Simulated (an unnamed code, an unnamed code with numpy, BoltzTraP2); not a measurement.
# ZnCdTe2: |S| of holes against n = N_ionised, fitted and tested on a withheld row

System: ZnCdTe2, 1 Zn, 1 Cd and 2 Te in the cell, space group R3m. Cell as run: a = 7.722, b = 7.722, c = 7.722 Å, angles 33.3, 33.3, 33.3°, 4 atoms. From the study “What limits the mobility in ZnCdTe2”.

Method: DFT PBEsol, scalar-relativistic, plane waves, PAW (unnamed code). Settings shared by all rows: cutoff 420 eV. The relaxation-time mobilities include in-scattering, computed again from the inputs after a first pass without it. The continuum model cannot tell whether a carrier traps itself on a few atoms, as holes do in many halides and oxides. Two models stand side by side: the polaron model dresses the carrier and counts polar modes alone, while the relaxation-time model keeps the bare mass and adds acoustic and impurity scattering, so their mobilities need not agree. Hellwarth's formula also reads low where kT is well under the phonon energy, by about 3kT/2ħω. These are closed-form models on parabolic, isotropic bands, good for trends.

Parabolic valleys; elastic rates added, polar scattering with in-scattering (Rode's ladder).

Results; the value marked ? is withheld:

```
n = N_ionised (cm⁻³)  |S| of holes (μV/K)
            1.000e15                 1098
            1.000e16                    ?
            1.000e17                  708
            1.000e18                  525
            1.000e19                  340
            1.000e20                  154
```

**Question.** What |S| of holes should the row at n = N_ionised = 1.000e16 cm⁻³ hold? Fit a suitable law to the other rows.

**Law.** For a non-degenerate semiconductor the Seebeck coefficient moves by (k/e) ln 10 = 198 μV/K for each decade of carriers, a straight line in log10 n. Only rows with |S| over 200 μV/K (a picked bound, near the onset of degeneracy) and past any maximum of |S| are used. In symbols, S = c0 + c1 log10 n, with |S| of holes in μV/K.

**Fit.** Least squares on 4 rows: the means are 17.25 for log10 n and 667.75 for the value; the sums about the means are Sxx = 8.75 and Sxy = -1658.75. So c1 = Sxy/Sxx = -189.57 and c0 = 667.75 − c1 × 17.25 = 3937.86.

```
n = N_ionised (cm⁻³)  log10 n  computed     fit  computed − fit
            1.000e15       15      1098  1094.3             3.7
            1.000e17       17       708   715.2            -7.2
            1.000e18       18       525   525.6            -0.6
            1.000e19       19       340   336.0             4.0
```

The slope is -190 μV/K a decade, 96 % of the non-degenerate 198.

**Prediction.** At n = N_ionised = 1.000e16 cm⁻³, log10 n = 16, so the law predicts 904.7 μV/K. The computed value is 900 μV/K, 4.7 below the prediction (0.5 % of it). The row lies between fitted rows, so this is an interpolation. The miss is about equal to the rms residual of the fit, 4.5.

Wall times in the study that this comes from, which may hold more runs than are used here (PBEsol, ZnCdTe2, 4 atoms), all on 2 threads of Intel Xeon Platinum 8375C at 2.90GHz (Ice Lake), shared host:

| program | run | k-mesh | cutoff | dense mesh | runs | wall time |
| --- | --- | --- | --- | --- | --- | --- |
| unnamed code | SCF | 6×6×6 | 420 eV | – | 2 | 5.2 to 20 s each |
| unnamed code | cell relaxation | 9×9×9 | 420 eV | – | 2 | 31 to 98 s each |
| unnamed code | SCF | 9×9×9 | 420 eV | – | 1 | 41 s |
| unnamed code | SCF, dense-mesh levels and bands, from a saved state | 9×9×9 | 420 eV | 18×18×18 | 1 | 81 s |
| unnamed code | SCF and states at listed k-points, from a saved state | 9×9×9 | 420 eV | – | 1 | 31 s |
| BoltzTraP2 | BoltzTraP2 interpolation and integration | – | – | 18×18×18 | 1 | 7.7 s |
| unnamed code | relaxation of atoms and states at listed k-points | 6×6×6 | 420 eV | – | 6 | 22 to 46 s each |
| unnamed code | DFPT phonons | 9×9×9 | 420 eV | – | 1 | 16 min |

[Launcher and loader lines and one remark on files are left out of these logs.]

[Logs are printed without paths, hosts, clocks, repeated set-up lines and the standing remarks that a program may print on its own settings, such as how far it seeks lower states.]

[Hosts, paths, dates, database ids (printed as entryN), source tags and the programs' standing remarks are cut or masked in the printed files.]
